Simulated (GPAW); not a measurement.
## K2S: optical spectrum from first principles

Aim: the dielectric function of K2S, and the optical constants that follow from it.

Program: GPAW 26.7.0. Level of theory: DFT, PBE, plane-wave PAW (GPAW data sets), scalar-relativistic, RPA, optical limit. Results are calculated unless marked as measured.

Report form: the programs' logs are mostly left out.

## 1. The structure

It takes space group Fm-3m (No. 225, cubic). Conventional cell: a = 7.391 Å, b = 7.391 Å, c = 7.391 Å, α = 90.00°, β = 90.00°, γ = 90.00°. Nearest to K lie 4 S at 3.20 Å. Nearest to S lie 8 K at 3.20 Å. Farther neighbours and most contacts between anions are not listed.

## 2. Ground state

The self-consistent density comes first; it also tells whether there is a gap, which decides the occupations and the need for a Drude term.

This step: DFT, PBE, plane-wave PAW (GPAW data sets), scalar-relativistic, ground state (GPAW 26.7.0).

gs.py reads:

```python
from ase import Atoms
from ase.dft.bandgap import bandgap
from gpaw import GPAW, PW, FermiDirac

atoms = Atoms(['K', 'K', 'S'],
              cell=[[0.000000000000, 3.695500000000, 3.695500000000],
                    [3.695500000000, 0.000000000000, 3.695500000000],
                    [3.695500000000, 3.695500000000, 0.000000000000]],
              scaled_positions=[[0.750000000000, 0.750000000000, 0.750000000000],
                                [0.250000000000, 0.250000000000, 0.250000000000],
                                [0.000000000000, 0.000000000000, 0.000000000000]],
              pbc=[True, True, True])
atoms.calc = GPAW(mode=PW(500), xc='PBE', kpts={'size': (5, 5, 5), 'gamma': True},
                  occupations=FermiDirac(0.05), maxiter=150, txt='gs.txt')
print('energy (eV)', atoms.get_potential_energy())
print('Fermi level (eV)', atoms.calc.get_fermi_level())
print('valence electrons', atoms.calc.get_number_of_electrons())
print('gap (eV)', bandgap(atoms.calc, output=None)[0])
print('direct gap (eV)', bandgap(atoms.calc, direct=True, output=None)[0])
atoms.calc.write('gs.gpw')
```

Command:

```console
$ OMP_NUM_THREADS=1 python gs.py
```

Elapsed: 6.9 s, on 1 thread of Arm Neoverse V2, shared host; peak memory 0.15 GiB.

Numbers from this step:

| Item | Value |
| --- | --- |
| energy | -9.756 eV |
| Fermi energy | 2.719 eV |
| gap on the k-mesh | 2.407 eV |
| direct gap on the mesh | 2.595 eV |
| electrons | 24 |

There is a gap, 2.41 eV on this mesh (points off the mesh can give less), so no carriers' term is needed.

## 3. Bands for the response

The response needs many more empty bands than the density does.

This step: DFT, PBE, plane-wave PAW (GPAW data sets), scalar-relativistic, bands at fixed density (GPAW 26.7.0).

nscf.py reads:

```python
from ase.dft.bandgap import bandgap
from gpaw import GPAW, FermiDirac

calc = GPAW('gs.gpw').fixed_density(kpts={'size': (8, 8, 8), 'gamma': True}, nbands=66, convergence={'bands': 60},
                                    occupations=FermiDirac(0.001), txt='nscf.txt')
print('gap (eV)', bandgap(calc, output=None)[0])
print('direct gap (eV)', bandgap(calc, direct=True, output=None)[0])
print('top band over the Fermi level (eV)', min(calc.get_eigenvalues(kpt=k)[59] for k in range(len(calc.get_ibz_k_points()))) - calc.get_fermi_level())
calc.write('full.gpw', mode='all')
```

Command:

```console
$ OMP_NUM_THREADS=1 python nscf.py
```

Run time: 1.8 min. Hardware: 1 thread; peak memory 0.25 GiB.

This step gave:

```
gap on the k-mesh : 2.398 eV
```

## 4. Dielectric function, RPA

Transitions between filled and empty bands, summed over the zone, give the optical response, so mesh, band count and broadening shape it.

The induced potential is part of this response.

This step: DFT, PBE, plane-wave PAW (GPAW data sets), scalar-relativistic, RPA, optical limit (GPAW 26.7.0).

df.py reads:

```python
from gpaw.response.df import DielectricFunction

df = DielectricFunction('full.gpw', frequencies={'type': 'nonlinear', 'domega0': 0.03, 'omega2': 8},
                        ecut=60,
                        eta=0.1,
                        nbands=60,
                        txt='df.txt')
for direction in ['x']:
    df.get_dielectric_function(xc='RPA', direction=direction, filename=f'df_{direction}.csv')
```

Command:

```console
$ OMP_NUM_THREADS=1 python df.py
```

Wall time 18 s (1 thread); peak memory 0.51 GiB.

This step gave:

```
electronic dielectric constant ε∞, mean over x, y and z (by symmetry where fewer were run) : 2.804
main peak of Im epsilon, first axis                                                        : 8.985 eV
centre of weight of the strongest loss peak in the window                                  : 10.17 eV
```

The Im ε, E ∥ x has structure finer than the step of the table below, so its rows give means over 0.5 eV, whole bins alone (the curve runs from 0 to 21.9 eV). Peaks (eV: height): 3.55: 1.64, 4.33: 2.7, 5.56: 2.88, 8.96: 3.00, 12.02: 0.835, 18.16: 0.792.

Values under the direct gap are tails of Lorentzian lines. Table of Im ε, E ∥ x by photon energy; means over each step:

photon energy (eV), Im ε, E ∥ x and a bar:
```
      0.5       0.01 
      1.0       0.01 
      1.5       0.02 
      2.0       0.05 
      2.5       0.20 ##
      3.0       0.75 #########
      3.5       1.22 ##############
      4.0       1.94 ######################
      4.5       1.92 ######################
      5.0       0.68 ########
      5.5       2.48 #############################
      6.0       2.49 #############################
      6.5       2.32 ###########################
      7.0       1.36 ################
      7.5       1.33 ###############
      8.0       1.45 #################
      8.5       2.10 ########################
      9.0       2.61 ##############################
      9.5       1.41 ################
     10.0       0.80 #########
     10.5       0.39 ####
     11.0       0.27 ###
     11.5       0.55 ######
     12.0       0.76 #########
     12.5       0.63 #######
     13.0       0.53 ######
     13.5       0.55 ######
     14.0       0.64 #######
     14.5       0.62 #######
     15.0       0.76 #########
     15.5       0.73 ########
     16.0       0.62 #######
     16.5       0.50 ######
     17.0       0.37 ####
     17.5       0.26 ###
     18.0       0.65 #######
     18.5       0.76 #########
     19.0       0.66 #######
     19.5       0.51 ######
     20.0       0.56 ######
     20.5       0.63 #######
     21.0       0.70 ########
     21.5       0.55 ######
```

The Re ε, E ∥ x by photon energy:

photon energy (eV), Re ε, E ∥ x and a bar:
```
        0       2.80 ########################
        1       2.87 ########################
        2       3.12 ###########################
        3       3.41 #############################
        4       3.51 ##############################
        5       2.85 ########################
        6       2.03 #################
        7       1.15 ##########
        8       1.79 ###############
        9       0.61 #####
       10       0.03 
       11       0.91 ########
       12       1.02 #########
       13       1.05 #########
       14       1.06 #########
       15       1.03 #########
       16       0.72 ######
       17       0.84 #######
       18       1.36 ###########
       19       0.85 #######
       20       1.04 #########
       21       0.96 ########
```

The Im ε, E ∥ x has structure finer than the step of the table below, so its rows give means over 0.5 eV, whole bins alone (the curve runs from 0 to 21.9 eV). Peaks (eV: height): without local fields 4.29: 4.42, 5.56: 5.47, 8.45: 3.64, 11.79: 1.38, 18.05: 1.58, 20.95: 2.22; with local fields 3.55: 1.64, 4.33: 2.7, 5.56: 2.88, 8.96: 3.00, 12.02: 0.835, 18.16: 0.792.

Values under the direct gap are tails of Lorentzian lines. The Im ε, E ∥ x by photon energy; means over each step:

| photon energy (eV) | without local fields | with local fields |
| --- | --- | --- |
| 0.5 | 0.00898 | 0.00605 |
| 1.0 | 0.0198 | 0.0134 |
| 1.5 | 0.0359 | 0.0244 |
| 2.0 | 0.0695 | 0.0483 |
| 2.5 | 0.261 | 0.196 |
| 3.0 | 0.992 | 0.749 |
| 3.5 | 1.82 | 1.22 |
| 4.0 | 3.31 | 1.94 |
| 4.5 | 2.62 | 1.92 |
| 5.0 | 1.18 | 0.684 |
| 5.5 | 4.86 | 2.48 |
| 6.0 | 4.37 | 2.49 |
| 6.5 | 2.70 | 2.32 |
| 7.0 | 1.57 | 1.36 |
| 7.5 | 2.08 | 1.33 |
| 8.0 | 2.58 | 1.45 |
| 8.5 | 3.22 | 2.10 |
| 9.0 | 1.61 | 2.61 |
| 9.5 | 0.758 | 1.41 |
| 10.0 | 0.516 | 0.797 |
| 10.5 | 0.397 | 0.386 |
| 11.0 | 0.434 | 0.267 |
| 11.5 | 1.12 | 0.551 |
| 12.0 | 1.14 | 0.763 |
| 12.5 | 0.932 | 0.627 |
| 13.0 | 0.888 | 0.535 |
| 13.5 | 0.642 | 0.553 |
| 14.0 | 0.396 | 0.638 |
| 14.5 | 0.384 | 0.618 |
| 15.0 | 0.270 | 0.755 |
| 15.5 | 0.209 | 0.732 |
| 16.0 | 0.210 | 0.619 |
| 16.5 | 0.459 | 0.499 |
| 17.0 | 0.417 | 0.369 |
| 17.5 | 0.386 | 0.264 |
| 18.0 | 1.32 | 0.648 |
| 18.5 | 1.47 | 0.759 |
| 19.0 | 1.12 | 0.655 |
| 19.5 | 1.01 | 0.507 |
| 20.0 | 1.64 | 0.560 |
| 20.5 | 1.73 | 0.631 |
| 21.0 | 1.94 | 0.696 |
| 21.5 | 1.14 | 0.549 |

Refractive index n and extinction k against photon energy:

| photon energy (eV) | n | k |
| --- | --- | --- |
| 0 | 1.67 | 0 |
| 1 | 1.69 | 0.00391 |
| 2 | 1.77 | 0.0130 |
| 3 | 1.86 | 0.256 |
| 4 | 1.97 | 0.594 |
| 5 | 1.70 | 0.165 |
| 6 | 1.61 | 0.743 |
| 7 | 1.18 | 0.493 |
| 8 | 1.42 | 0.487 |
| 9 | 1.35 | 1.10 |
| 10 | 0.623 | 0.599 |
| 11 | 0.961 | 0.120 |
| 12 | 1.08 | 0.383 |
| 13 | 1.05 | 0.244 |
| 14 | 1.07 | 0.296 |
| 15 | 1.07 | 0.332 |
| 16 | 0.919 | 0.347 |
| 17 | 0.936 | 0.197 |
| 18 | 1.20 | 0.281 |
| 19 | 0.977 | 0.327 |
| 20 | 1.05 | 0.267 |
| 21 | 1.04 | 0.340 |

Reflectivity at normal incidence, E ∥ x against photon energy; read off at these points:

photon energy (eV), reflectivity at normal incidence, E ∥ x (%) and a bar:
```
     0.00        6.4 #######
     0.50        6.4 ########
     1.00        6.6 ########
     1.50        7.0 ########
     2.00        7.7 #########
     2.50        9.2 ###########
     3.00        9.8 ############
     3.50       12.2 ###############
     4.00       14.1 #################
     4.50       10.9 #############
     5.00        7.0 ########
     5.50       15.3 ###################
     6.00       12.5 ###############
     6.50       13.1 ################
     7.00        5.5 ######
     7.50        5.9 #######
     8.00        6.8 ########
     8.50       11.0 #############
     9.00       20.0 #########################
     9.28       24.3 ##############################
     9.50       19.2 ########################
     9.89       18.3 ######################
    10.00       16.8 #####################
    10.50        4.2 #####
    11.00        0.4 
    11.50        1.8 ##
    12.00        3.4 ####
    12.50        2.3 ##
    13.00        1.5 #
    13.50        1.4 #
    14.00        2.1 ##
    14.50        1.8 ##
    15.00        2.6 ###
    15.50        3.2 ###
    16.00        3.4 ####
    16.50        1.7 ##
    17.00        1.2 #
    17.50        0.5 
    18.00        2.4 ###
    18.50        2.8 ###
    19.00        2.7 ###
    19.50        1.4 #
    20.00        1.7 ##
    20.50        2.3 ##
    21.00        2.8 ###
    21.50        2.7 ###
```

At chosen wavelengths:

| wavelength (nm) | n | k | R (%) | 1/α |
| --- | --- | --- | --- | --- |
| 1064 | 1.70 | 0.005 | 6.7 | 18 µm |
| 633 | 1.76 | 0.012 | 7.6 | 4.1 µm |
| 450 | 1.94 | 0.098 | 10.3 | 366 nm |
| 405 | 1.83 | 0.220 | 9.2 | 146 nm |
| 365 | 1.95 | 0.264 | 11.1 | 110 nm |
| 308 | 1.92 | 0.616 | 13.8 | 40 nm |
| 193 | 1.43 | 0.850 | 13.7 | 18 nm |

Below the direct gap, k and the depth come from the tails of the Lorentzian lines, not from transitions.

Rows near the edge hang on the gap, which this functional as a rule makes too small, and phonon-assisted absorption is left out.

## 5. Summary of results

- electronic dielectric constant ε∞, mean over x, y and z (by symmetry where fewer were run) (RPA): 2.80
- main peak of Im epsilon, first axis: 8.99 eV
- centre of weight of the strongest loss peak in the window, first axis: 10.2 eV

**Reading.** At this level (PBE, RPA) K2S has ε∞ = 2.80 and n = 1.69 at 1550 nm, and Im ε peaks at 9.0 eV. On the mesh the gap is 2.40 eV and the least direct gap 2.60 eV, so on this mesh the band edges lie at different points. Local fields change the static value along x from 3.50 to 2.80 (-20 %). Distinct maxima of Im ε, read by a parabola through the highest points, lie at 4.34 eV (2.7), 5.59 eV (2.9), 8.66 eV (2.5) and 8.99 eV (3.0). Excitons and phonon-assisted transitions are missing; PBE gaps are as a rule too small, which pulls the onset down and ε∞ up. The sum runs over mesh points, so small or evenly spaced maxima can still be ripples of the mesh.

[Machine, clock and banner lines and Python warnings are left out of the logs.]

[Logs are printed without paths, hosts, clocks, repeated set-up lines and the standing remarks that a program may print on its own settings, such as how far it seeks lower states.]

[Hosts, paths, dates, database ids (printed as entryN), source tags and the programs' standing remarks are cut or masked in the printed files.]
